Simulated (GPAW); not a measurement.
# A GW chain in GPAW: KCl (Pm-3m)

How does a plane-wave GW calculation on KCl (Pm-3m) run from the first input to the gap?

Method: LDA and many-body steps on it, plane waves, in GPAW 26.7.0.

### 1. Set-up

It takes space group Pm-3m (No. 221, cubic). The conventional cell has a = 3.839 Å, b = 3.839 Å, c = 3.839 Å, α = 90.00°, β = 90.00°, γ = 90.00°. Nearest to K lie 8 Cl at 3.32 Å. Nearest to Cl lie 8 K at 3.32 Å. Farther neighbours and most contacts between anions are not listed.

Structure file:

```cif
data_structure
_symmetry_space_group_name_H-M 'Pm-3m'
_symmetry_Int_Tables_number 221
_cell_length_a 3.8392
_cell_length_b 3.8392
_cell_length_c 3.8392
_cell_angle_alpha 90.000
_cell_angle_beta 90.000
_cell_angle_gamma 90.000
_cell_volume 56.59
loop_
_atom_site_label
_atom_site_type_symbol
_atom_site_symmetry_multiplicity
_atom_site_Wyckoff_symbol
_atom_site_fract_x
_atom_site_fract_y
_atom_site_fract_z
_atom_site_occupancy
K1 K 1 a 0.00000 0.00000 0.00000 1
Cl1 Cl 1 b 0.50000 0.50000 0.50000 1
```

The cell and positions are those that the Materials Project relaxed with its own functionals (PBE, PBE+U or r2SCAN), kept fixed. This is not the form that KCl usually takes at ambient conditions.

### 2. Ground state

This step: GPAW 26.7.0; DFT, LDA, plane waves, PAW.

The ground-state density comes first.

Input file run.py:

```python
import json
import numpy as np
from gpaw.mpi import world
from ase import Atoms
from gpaw import GPAW, PW, FermiDirac

atoms = Atoms(['K', 'Cl'],
    cell=[[3.8391960000, 0.0000000000, 0.0000000000],
      [0.0000000000, 3.8391960000, 0.0000000000],
      [0.0000000000, 0.0000000000, 3.8391960000]],
    scaled_positions=[[0.0000000000, 0.0000000000, 0.0000000000],
      [0.5000000000, 0.5000000000, 0.5000000000]],
    pbc=(True, True, True))
calc = GPAW(mode=PW(450),
    xc='LDA',
    kpts={'size': (6, 6, 6), 'gamma': True},
    occupations=FermiDirac(0.001),
    nbands=-7,
    convergence={'density': 1e-6, 'bands': -3},
    maxiter=100,
    txt='gs.txt')
atoms.calc = calc
res = {'energy': atoms.get_potential_energy()}
kpts = calc.get_ibz_k_points()
res['kpts'] = kpts
res['eigenvalues'] = [calc.get_eigenvalues(kpt=k) for k in range(len(kpts))]
res['n_electrons'] = calc.get_number_of_electrons()
calc.write('gs.gpw')

if world.rank == 0:
    with open('result.json', 'w') as f:
        json.dump(res, f, default=lambda x: x.tolist())
```

Run with:

```console
$ mpirun -n 4 gpaw python run.py
```

Numbers of over 12 decimals in the logs are rounded to 6 here.

Output:

```text
__  _  _
 | _ |_)|_||  |
 |__||  | ||/\| - 26.7.0

Input parameters:
  mode=PW(ecut=450.000000),
  convergence={'density': 1e-06, 'bands': -3},
  kpts=MonkhorstPack(size=(6, 6, 6), gamma=True),
  maxiter=100,
  nbands=-7,
  occupations=Occupations(name='fermi-dirac', width=0.001, fixmagmom=False),
  xc=XC(name='LDA')
  [... matrices ...]
Diagonalizing LCAO Hamiltonian
Converting LCAO to pw mode
   .--------.
  /|        |
 * |        |
 | |        |
 | |  Cl    |
 | .--------.
 |/        /
 K--------*

Atoms  # Å, Bohr magnetons
|   | symbol |        x |        y |        z |    initial magnetic moments |
| 0 |      K | 0.000000 | 0.000000 | 0.000000 | ( 0.0000,  0.0000,  0.0000) |
| 1 |     Cl | 1.919598 | 1.919598 | 1.919598 | ( 0.0000,  0.0000,  0.0000) |

Unit cell  # Å
| periodic |        x |        y |        z |  lengths |    angles |
|      yes | 3.839196 | 0.000000 | 0.000000 | 3.839196 | 90.000000 |
|      yes | 0.000000 | 3.839196 | 0.000000 | 3.839196 | 90.000000 |
|      yes | 0.000000 | 0.000000 | 3.839196 | 3.839196 | 90.000000 |

Number of symmetries: 48
Symmetry operations  # r_c * U_cc + t_c -> r_c
|    | kind |            matrix            |
|  0 |  E   |  1, 0, 0,  0, 1, 0,  0, 0, 1 |
|  1 |  σ   |  1, 0, 0,  0, 1, 0,  0, 0,-1 |
|  2 |  σ   |  1, 0, 0,  0, 0, 1,  0, 1, 0 |
|  3 |  C4  |  1, 0, 0,  0, 0, 1,  0,-1, 0 |
|  4 |  C4  |  1, 0, 0,  0, 0,-1,  0, 1, 0 |
|  5 |  σ   |  1, 0, 0,  0, 0,-1,  0,-1, 0 |
|  6 |  σ   |  1, 0, 0,  0,-1, 0,  0, 0, 1 |
|  7 |  C2  |  1, 0, 0,  0,-1, 0,  0, 0,-1 |
|  8 |  σ   |  0, 1, 0,  1, 0, 0,  0, 0, 1 |
|  9 |  C2  |  0, 1, 0,  1, 0, 0,  0, 0,-1 |
| 10 |  C3  |  0, 1, 0,  0, 0, 1,  1, 0, 0 |
| 11 |  S6  |  0, 1, 0,  0, 0, 1, -1, 0, 0 |
| 12 |  S6  |  0, 1, 0,  0, 0,-1,  1, 0, 0 |
| 13 |  C3  |  0, 1, 0,  0, 0,-1, -1, 0, 0 |
| 14 |  C4  |  0, 1, 0, -1, 0, 0,  0, 0, 1 |
| 15 |  S4  |  0, 1, 0, -1, 0, 0,  0, 0,-1 |
| 16 |  C3  |  0, 0, 1,  1, 0, 0,  0, 1, 0 |
| 17 |  S6  |  0, 0, 1,  1, 0, 0,  0,-1, 0 |
| 18 |  σ   |  0, 0, 1,  0, 1, 0,  1, 0, 0 |
| 19 |  C4  |  0, 0, 1,  0, 1, 0, -1, 0, 0 |
| 20 |  C2  |  0, 0, 1,  0,-1, 0,  1, 0, 0 |
| 21 |  S4  |  0, 0, 1,  0,-1, 0, -1, 0, 0 |
| 22 |  S6  |  0, 0, 1, -1, 0, 0,  0, 1, 0 |
| 23 |  C3  |  0, 0, 1, -1, 0, 0,  0,-1, 0 |
| 24 |  S6  |  0, 0,-1,  1, 0, 0,  0, 1, 0 |
| 25 |  C3  |  0, 0,-1,  1, 0, 0,  0,-1, 0 |
| 26 |  C4  |  0, 0,-1,  0, 1, 0,  1, 0, 0 |
| 27 |  σ   |  0, 0,-1,  0, 1, 0, -1, 0, 0 |
| 28 |  S4  |  0, 0,-1,  0,-1, 0,  1, 0, 0 |
| 29 |  C2  |  0, 0,-1,  0,-1, 0, -1, 0, 0 |
| 30 |  C3  |  0, 0,-1, -1, 0, 0,  0, 1, 0 |
| 31 |  S6  |  0, 0,-1, -1, 0, 0,  0,-1, 0 |
| 32 |  C4  |  0,-1, 0,  1, 0, 0,  0, 0, 1 |
| 33 |  S4  |  0,-1, 0,  1, 0, 0,  0, 0,-1 |
| 34 |  S6  |  0,-1, 0,  0, 0, 1,  1, 0, 0 |
| 35 |  C3  |  0,-1, 0,  0, 0, 1, -1, 0, 0 |
| 36 |  C3  |  0,-1, 0,  0, 0,-1,  1, 0, 0 |
| 37 |  S6  |  0,-1, 0,  0, 0,-1, -1, 0, 0 |
| 38 |  σ   |  0,-1, 0, -1, 0, 0,  0, 0, 1 |
| 39 |  C2  |  0,-1, 0, -1, 0, 0,  0, 0,-1 |
| 40 |  σ   | -1, 0, 0,  0, 1, 0,  0, 0, 1 |
| 41 |  C2  | -1, 0, 0,  0, 1, 0,  0, 0,-1 |
| 42 |  C2  | -1, 0, 0,  0, 0, 1,  0, 1, 0 |
| 43 |  S4  | -1, 0, 0,  0, 0, 1,  0,-1, 0 |
| 44 |  S4  | -1, 0, 0,  0, 0,-1,  0, 1, 0 |
| 45 |  C2  | -1, 0, 0,  0, 0,-1,  0,-1, 0 |
| 46 |  C2  | -1, 0, 0,  0,-1, 0,  0, 0, 1 |
| 47 |  i   | -1, 0, 0,  0,-1, 0,  0, 0,-1 |

BZ-sampling:
  Number of BZ points: 216
  Number of IBZ points: 20

  Monkhorst-Pack size: [6, 6, 6]
  Monkhorst-Pack shift: [0.083333, 0.083333, 0.083333]

K-points  # in reciprocal-cell coordinates
|     |                                coordinates |     weight |
|   0 | (  0.00000000,   0.00000000,   0.00000000) | 0.00462963 |
|   1 | (  0.16666667,   0.00000000,   0.00000000) | 0.02777778 |
|   2 | (  0.16666667,   0.16666667,   0.00000000) | 0.05555556 |
|   3 | (  0.16666667,   0.16666667,   0.16666667) | 0.03703704 |
|   4 | (  0.33333333,   0.00000000,   0.00000000) | 0.02777778 |
|   5 | (  0.33333333,   0.16666667,   0.00000000) | 0.11111111 |
|   6 | (  0.33333333,   0.16666667,   0.16666667) | 0.11111111 |
|   7 | (  0.33333333,   0.33333333,   0.00000000) | 0.05555556 |
|   8 | (  0.33333333,   0.33333333,   0.16666667) | 0.11111111 |
|   9 | (  0.33333333,   0.33333333,   0.33333333) | 0.03703704 |
| ... |                                            |            |
|  19 | (  0.50000000,   0.50000000,   0.50000000) | 0.00462963 |

Plane wave coefficients: 1253
Cutoff: 450.000000 eV

Spin-components: 1 (collinear spins)
Bands:           15
Projectors:      10
Spin-degeneracy: 2
Datatype:        complex128

  Storage: CPU
  Wave functions: 5_937_600 bytes (1_484_400 per core)
  Projectors: 8_312_640 bytes (2_078_160 per core)
  [... matrices ...]
Parallelization:
  kpt:    4
  domain: 1
  band:   1

Density:
  Valence electrons: 16.0
  Components: 1
  Grid points: [20 20 20]
  Charge: 0.0  # |e|

Potential:
  Grid points: [20 20 20]

species:
  K:
    name:    Potassium
    Z:       19.0
    valence: 9
    core:    10
    charge:  0.0  # [|e|]
    compensation charges:
      type: gauss
      rc: 0.35  # [Å]
      lmax: 2
    cutoffs:
      filter: 1.91  # [Å]
      core: 1.27  # [Å]
    projectors
    | kind |    occ | energy [eV] | rcut [Å] |
    |   3s |  2.000 |     -35.177 |    1.122 |
    |   4s |  1.000 |      -2.428 |    1.122 |
    |   3p |  6.000 |     -18.839 |    1.106 |
    |    p |        |       8.373 |    1.106 |
    |    d |        |       0.000 |    0.937 |

    Using partial waves for K as LCAO basis

  Cl:
    name:    Chlorine
    Z:       17.0
    valence: 7
    core:    10
    charge:  0.0  # [|e|]
    compensation charges:
      type: gauss
      rc: 0.25  # [Å]
      lmax: 2
    cutoffs:
      filter: 1.40  # [Å]
      core: 1.49  # [Å]
    projectors
    | kind |    occ | energy [eV] | rcut [Å] |
    |   3s |  2.000 |     -20.688 |    0.794 |
    |   3p |  5.000 |      -8.701 |    0.794 |
    |    s |        |       6.523 |    0.794 |
    |    p |        |      18.511 |    0.794 |
    |    d |        |       0.000 |    0.794 |

    Using partial waves for Cl as LCAO basis

Reference energy: -28859.799619  # eV

eigensolver:
  PPCG
  Converge bands: -3
  niter=2

density mixing:
  MSR1-Mixer
  Pratt-step length: 0.05
  Maximum mixing coefficient: 0.75
  Old densities: 10
  SVD Regularization: 0.005
  Good broyden scale: 1.0
  Trust region scale: 1.0
  Backstep threshold: 4.0
  History deletion threshold: 6.0
  Fourier metric: weight=20.0, sigma=0.015

occupation numbers:
  Fermi-Dirac:
    width: 0.0010  # eV

poisson solver:
  ecut: 3600.000000  # eV

xc functional:
  name: None

Initialization done in: 1.078 s

convergence criteria:
- Maximum integral of absolute [dens]ity change: 1e-06 electrons / valence electron
- Maximum [total energy] change in last 3 cyles: 0.0005 eV / valence electron
- Maximum integral of absolute [eigenst]ate change: 4e-08 eV^2 / valence electron
maximum number of iterations: 100

SCF iterations
|iter     |     time |      energy | eigst |  dens |
|iter:   1|  |   -7.679964 | +1.57 |       |
|iter:   2|  |   -7.635710 | +0.60 | -1.33 |
|iter:   3|  |   -7.431646 | -0.06 | -1.37 |
|iter:   4|  |   -7.424667 | -1.06 | -1.73 |
|iter:   5|  |   -7.424024c| -1.58 | -2.15 |
|iter:   6|  |   -7.424035c| -2.17 | -2.78 |
|iter:   7|  |   -7.424036c| -2.95 | -3.54 |
|iter:   8|  |   -7.424036c| -3.72 | -4.19 |
|iter:   9|  |   -7.424036c| -4.51 | -5.47 |
|iter:  10|  |   -7.424036c| -5.18 | -5.86 |
|iter:  11|  |   -7.424036c| -5.74 | -7.31c|
|iter:  12|  |   -7.424036c| -6.44 | -7.82c|
|iter:  13|  |   -7.424036c| -7.10 | -8.69c|
|iter:  14|  |   -7.424036c| -7.73c| -9.34c|

Converged in 14 steps
SCF loop duration: 1.843 s (0.132 s/step)
Energy contributions relative to reference atoms: (reference = -28859.799619)
  [... matrices ...]
Energy contributions:
  Kinetic:          -0.365517
  Coulomb:           0.425488
  Zero:             -0.641936
  External:          0.000000
  Xc:               -6.842071
  Entropy:          -0.000000
  Spinorbit:         0.000000
  ----------------------------
  Free energy:      -7.424036
  Extrapolated:     -7.424036

dipole moment: (-13.949095, -13.949095, -13.949095)  # |e|*Ang

Fermi level: 2.390
Eigenvalues  # (at kpt = [0.000, 0.000, 0.000])
| band index |      eig [eV] | occ [0-2] |
|          0 |       -27.132 |     2.000 |
|          1 |       -11.933 |     2.000 |
|          2 |       -10.745 |     2.000 |
|          3 |       -10.745 |     2.000 |
|          4 |       -10.745 |     2.000 |
|          5 |         0.358 |     2.000 |
|          6 |         0.358 |     2.000 |
|          7 |         0.358 |     2.000 |
|          8 |         4.939 |     0.000 |
|          9 |         6.811 |     0.000 |
|         10 |         6.811 |     0.000 |
|         11 |        10.938 |     0.000 |
|         12 |        10.938 |     0.000 |
|         13 |        10.938 |     0.000 |
|         14 |        13.822 |     0.000 |

Gap: 4.368 eV
Transition (v -> c):
  (s=0, k=16, n=7, [0.50, 0.50, 0.00]) -> (s=0, k=0, n=8, [0.00, 0.00, 0.00])
Direct/indirect transitions are different
Direct gap: 4.581 eV
Transition at: (s=0, k=0, n=7, [0.00, 0.00, 0.00])
# Writing to gs.gpw (mode='')
  [... matrices ...]
```

The job ended after 4.8 s (4 MPI ranks of Arm Neoverse V1, shared host; peak memory 0.58 GiB).

This step gave:

| Property | Result |
| --- | --- |
| total energy | -7.424 eV |
| gap | 4.368 eV |
| k of the valence top | 0.5, 0.5, 0 |
| k of the conduction bottom | 0, 0, 0 |
| least direct gap | 4.581 eV |

The gap is indirect, with the least direct gap 0.21 eV higher.

### 3. Bands along the symmetry lines

Levels along a band path, at the cheap level, show where the edges lie and whether the meshes to come will hold them.

Input file run.py:

```python
import json
import numpy as np
from gpaw.mpi import world
from gpaw import GPAW

path = [[0.000000, 0.000000, 0.000000],
    [0.000000, 0.062500, 0.000000],
    [0.000000, 0.125000, 0.000000],
    [0.000000, 0.187500, 0.000000],
    [0.000000, 0.250000, 0.000000],
    [0.000000, 0.312500, 0.000000],
    [0.000000, 0.375000, 0.000000],
    [0.000000, 0.437500, 0.000000],
    [0.000000, 0.500000, 0.000000],
    [0.062500, 0.500000, 0.000000],
    [0.125000, 0.500000, 0.000000],
    [0.187500, 0.500000, 0.000000],
    [0.250000, 0.500000, 0.000000],
    [0.312500, 0.500000, 0.000000],
    [0.375000, 0.500000, 0.000000],
    [0.437500, 0.500000, 0.000000],
    [0.500000, 0.500000, 0.000000],
    [0.437500, 0.437500, 0.000000],
    [0.375000, 0.375000, 0.000000],
    [0.312500, 0.312500, 0.000000],
    [0.250000, 0.250000, 0.000000],
    [0.187500, 0.187500, 0.000000],
    [0.125000, 0.125000, 0.000000],
    [0.062500, 0.062500, 0.000000],
    [0.000000, 0.000000, 0.000000],
    [0.062500, 0.062500, 0.062500],
    [0.125000, 0.125000, 0.125000],
    [0.187500, 0.187500, 0.187500],
    [0.250000, 0.250000, 0.250000],
    [0.312500, 0.312500, 0.312500],
    [0.375000, 0.375000, 0.375000],
    [0.437500, 0.437500, 0.437500],
    [0.500000, 0.500000, 0.500000],
    [0.437500, 0.500000, 0.437500],
    [0.375000, 0.500000, 0.375000],
    [0.312500, 0.500000, 0.312500],
    [0.250000, 0.500000, 0.250000],
    [0.187500, 0.500000, 0.187500],
    [0.125000, 0.500000, 0.125000],
    [0.062500, 0.500000, 0.062500],
    [0.000000, 0.500000, 0.000000],
    [0.500000, 0.500000, 0.500000],
    [0.500000, 0.500000, 0.437500],
    [0.500000, 0.500000, 0.375000],
    [0.500000, 0.500000, 0.312500],
    [0.500000, 0.500000, 0.250000],
    [0.500000, 0.500000, 0.187500],
    [0.500000, 0.500000, 0.125000],
    [0.500000, 0.500000, 0.062500],
    [0.500000, 0.500000, 0.000000]]
calc = GPAW('gs.gpw').fixed_density(kpts=path,
    symmetry='off',
    nbands=18,
    convergence={'bands': 14},
    txt='bands.txt')
res = {}
kpts = calc.get_ibz_k_points()
res['kpts'] = kpts
res['eigenvalues'] = [calc.get_eigenvalues(kpt=k) for k in range(len(kpts))]
res['n_electrons'] = calc.get_number_of_electrons()

if world.rank == 0:
    with open('result.json', 'w') as f:
        json.dump(res, f, default=lambda x: x.tolist())
```

Run with:

```console
$ mpirun -n 4 gpaw python run.py
```

Output:

```text
Diagonalizing LCAO Hamiltonian
Converting LCAO to pw mode
convergence criteria:
- Maximum integral of absolute [eigenst]ate change: 4e-08 eV^2 / valence electron
maximum number of iterations: 100

SCF iterations
|iter     |     time |      energy | eigst |  dens |
|iter:   1|  |             | +2.20 |       |
|iter:   2|  |             | +1.12 |       |
|iter:   3|  |             | +0.10 |       |
[...]
|iter:   9|  |             | -6.13 |       |
|iter:  10|  |             | -7.15 |       |
|iter:  11|  |             | -7.90c|       |
SCF steps: 11
  __  _  _
 | _ |_)|_||  |
 |__||  | ||/\| - 26.7.0

Input parameters:
  mode=PW(ecut=450.000000),
  convergence={'bands': 14},
  gpts=array([20, 20, 20]),
  kpts=KPoints(kpts=array([[0.    , 0.    , 0.    ],
         [0.    , 0.0625, 0.    ],
         [0.    , 0.125 , 0.    ],
         [0.    , 0.1875, 0.    ],
         [0.    , 0.25  , 0.    ],
         [0.    , 0.3125, 0.    ],
         [0.    , 0.375 , 0.    ],
         [0.    , 0.4375, 0.    ],
[...]
[0.0625, 0.5   , 0.    ],
[...]
[0.1875, 0.5   , 0.    ],
[...]
[0.3125, 0.5   , 0.    ],
[...]
[0.4375, 0.5   , 0.    ],
[...]
[0.4375, 0.4375, 0.    ],
[...]
[0.3125, 0.3125, 0.    ],
[...]
[0.1875, 0.1875, 0.    ],
[...]
[0.0625, 0.0625, 0.    ],
[...]
[0.0625, 0.0625, 0.0625],
[...]
[0.1875, 0.1875, 0.1875],
[...]
[0.3125, 0.3125, 0.3125],
[...]
[0.4375, 0.4375, 0.4375],
[...]
[0.4375, 0.5   , 0.4375],
[...]
[0.3125, 0.5   , 0.3125],
[...]
[0.1875, 0.5   , 0.1875],
[...]
[0.0625, 0.5   , 0.0625],
[...]
[0.5   , 0.5   , 0.4375],
[...]
[0.5   , 0.5   , 0.3125],
         [0.5   , 0.5   , 0.25  ],
         [0.5   , 0.5   , 0.1875],
         [0.5   , 0.5   , 0.125 ],
         [0.5   , 0.5   , 0.0625],
         [0.5   , 0.5   , 0.    ]])),
  maxiter=100,
  nbands=18,
  occupations=Occupations(name='fermi-dirac', width=0.001, fixmagmom=False),
  parallel={},
  symmetry=Symmetry(point_group=False, time_reversal=False),
  xc=XC(name='LDA')
  [... matrices ...]
timing:  # [seconds]
  Total: 0.028  # ━━━━━━━━━━━━━━━━━━━━━━━━━━━━━━━━━━━━━━━━━━━━━━━━━━━━━━━━━━━
```

Run time: 6.2 s. Hardware: 4 MPI ranks; peak memory 0.62 GiB; 25 s of CPU time.

This step gave:

```yaml
gap: 4.368 eV
k_of_the_valence_top: 0.5, 0.5, 0
k_of_the_conduction_bottom: 0, 0, 0
least_direct_gap: 4.581 eV
```

The gap is 4.368 eV, as in the run before at this level.

Electronic bands along the path, in eV, zero at the top of the highest filled band; v1 is the highest filled band, c1 the lowest empty one:

```
    point      v4     v3     v2     v1    c1    c2    c3     c4
        Γ  -11.32  -0.21  -0.21  -0.21  4.37  6.24  6.24  10.37
  halfway  -11.25  -1.15  -0.22  -0.22  5.61  6.73  7.30  10.20
        X  -11.17  -1.85  -0.22  -0.22  7.29  7.59  7.90   9.78
  halfway  -11.27  -1.56  -0.78  -0.11  6.69  7.28  8.77   9.34
        M  -11.26  -1.24  -1.24   0.00  5.81  6.97  8.66   8.66
  halfway  -11.22  -1.11  -0.80  -0.17  6.29  7.06  8.08   9.40
        Γ  -11.32  -0.21  -0.21  -0.21  4.37  6.24  6.24  10.37
  halfway  -11.25  -0.94  -0.82  -0.82  7.17  7.97  7.97   8.70
        R  -11.50  -1.36  -1.36  -1.36  8.39  8.39  8.39   9.61
  halfway  -11.39  -1.43  -0.84  -0.69  7.28  7.82  8.06   9.29
        X  -11.17  -1.85  -0.22  -0.22  7.29  7.59  7.90   9.78
jump to R  -11.50  -1.36  -1.36  -1.36  8.39  8.39  8.39   9.61
  halfway  -11.38  -1.30  -1.30  -0.76  6.84  8.34  8.46   8.46
        M  -11.26  -1.24  -1.24   0.00  5.81  6.97  8.66   8.66
```

The electronic bands as a text plot (rows in eV, shown from -8.0 to 9.3 only):

```
    8.9 |           ++++++++            ++ ++     +++      ++  ++
    8.2 |     ++++++        ++          +++++++++++++    ++++++
    7.5 |   +++++++++         +       +++++++    +++++++++ ++ ++
    6.8 | ++++++   +++++++++++++     +                       +  +
    6.1 |++  +       ++++++ +++ +++++ ++                      +++
    5.3 |  ++                  +     +
    4.6 |++                     +++++
    3.9 |
    3.2 |
    2.5 |
    1.7 |
    1.0 |
    0.3 |            ******                                     *
   -0.4 |************      *************            ******   ***
   -1.1 |  ***       **********       ***************     *******
   -1.9 |     *******                                *****
   -2.6 |
   -3.3 |
   -4.0 |
   -4.8 |
   -5.5 |
   -6.2 |
   -6.9 |
   -7.6 |
         Γ      X      M          Γ            R        X|R     M
```

### 4. Empty states on the mesh, 4×4×4 mesh, 138 bands

The sums over transitions need many empty states on a uniform mesh; this step solves for them.

Input file run.py:

```python
import json
import numpy as np
from gpaw.mpi import world
from gpaw import GPAW

calc = GPAW('gs.gpw').fixed_density(kpts={'size': (4, 4, 4), 'gamma': True},
    parallel={'domain': 1, 'band': 1},
    txt='nscf.txt')
calc.diagonalize_full_hamiltonian(nbands=138)
calc.write('full.gpw', mode='all')
res = {}
kpts = calc.get_ibz_k_points()
res['kpts'] = kpts
res['eigenvalues'] = [calc.get_eigenvalues(kpt=k) for k in range(len(kpts))]
res['n_electrons'] = calc.get_number_of_electrons()

if world.rank == 0:
    with open('result.json', 'w') as f:
        json.dump(res, f, default=lambda x: x.tolist())
```

Run with:

```console
$ mpirun -n 4 gpaw python run.py
```

Output:

```text
Diagonalizing LCAO Hamiltonian
Converting LCAO to pw mode
convergence criteria:
- Maximum integral of absolute [eigenst]ate change: 4e-08 eV^2 / valence electron
maximum number of iterations: 100

SCF iterations
|iter     |     time |      energy | eigst |  dens |
|iter:   1|  |             | +1.56 |       |
|iter:   2|  |             | +0.68 |       |
|iter:   3|  |             | -0.01 |       |
[...]
|iter:  12|  |             | -6.64 |       |
|iter:  13|  |             | -7.26 |       |
|iter:  14|  |             | -7.54c|       |
SCF steps: 14
  __  _  _
 | _ |_)|_||  |
 |__||  | ||/\| - 26.7.0

Input parameters:
  mode=PW(ecut=450.000000),
  convergence={'density': 1e-06, 'bands': -3},
  gpts=array([20, 20, 20]),
  kpts=MonkhorstPack(size=(4, 4, 4), gamma=True),
  maxiter=100,
  nbands=15,
  occupations=Occupations(name='fermi-dirac', width=0.001, fixmagmom=False),
  parallel={'domain': 1, 'band': 1},
  xc=XC(name='LDA')
Matrix size: 1245x1245
# Writing to full.gpw (mode='all')
  [... matrices ...]

timing:  # [seconds]
  Total: 5.917  # ━━━━━━━━━━━━━━━━━━━━━━━━━━━━━━━━━━━━━━━━━━━━━━━━━━━━━━━━━━━
```

Elapsed: 10 s, on 4 MPI ranks; peak memory 1 GiB; 40 s of CPU time.

Numbers from this step:

```yaml
gap: 4.368 eV
k_of_the_valence_top: 0.5, 0.5, 0
k_of_the_conduction_bottom: 0, 0, 0
least_direct_gap: 4.581 eV
k_points_computed: 10
lowest_point_of_the_top_converged_band_above_the_valence_top: 89.6411 eV
```

On this mesh the gap is 4.368 eV.

(Continued in part 2 of 2.)

[Paths, hosts, dates, memory and timing lines, banners, echoed tables and standing remarks are left out of the program output.]

[Logs are printed without paths, hosts, clocks, repeated set-up lines and the standing remarks that a program may print on its own settings, such as how far it seeks lower states.]

[Runs of the session that timed out or met a known fault of the program may be left out.]

[Hosts, paths, dates, database ids (printed as entryN), source tags and the programs' standing remarks are cut or masked in the printed files.]
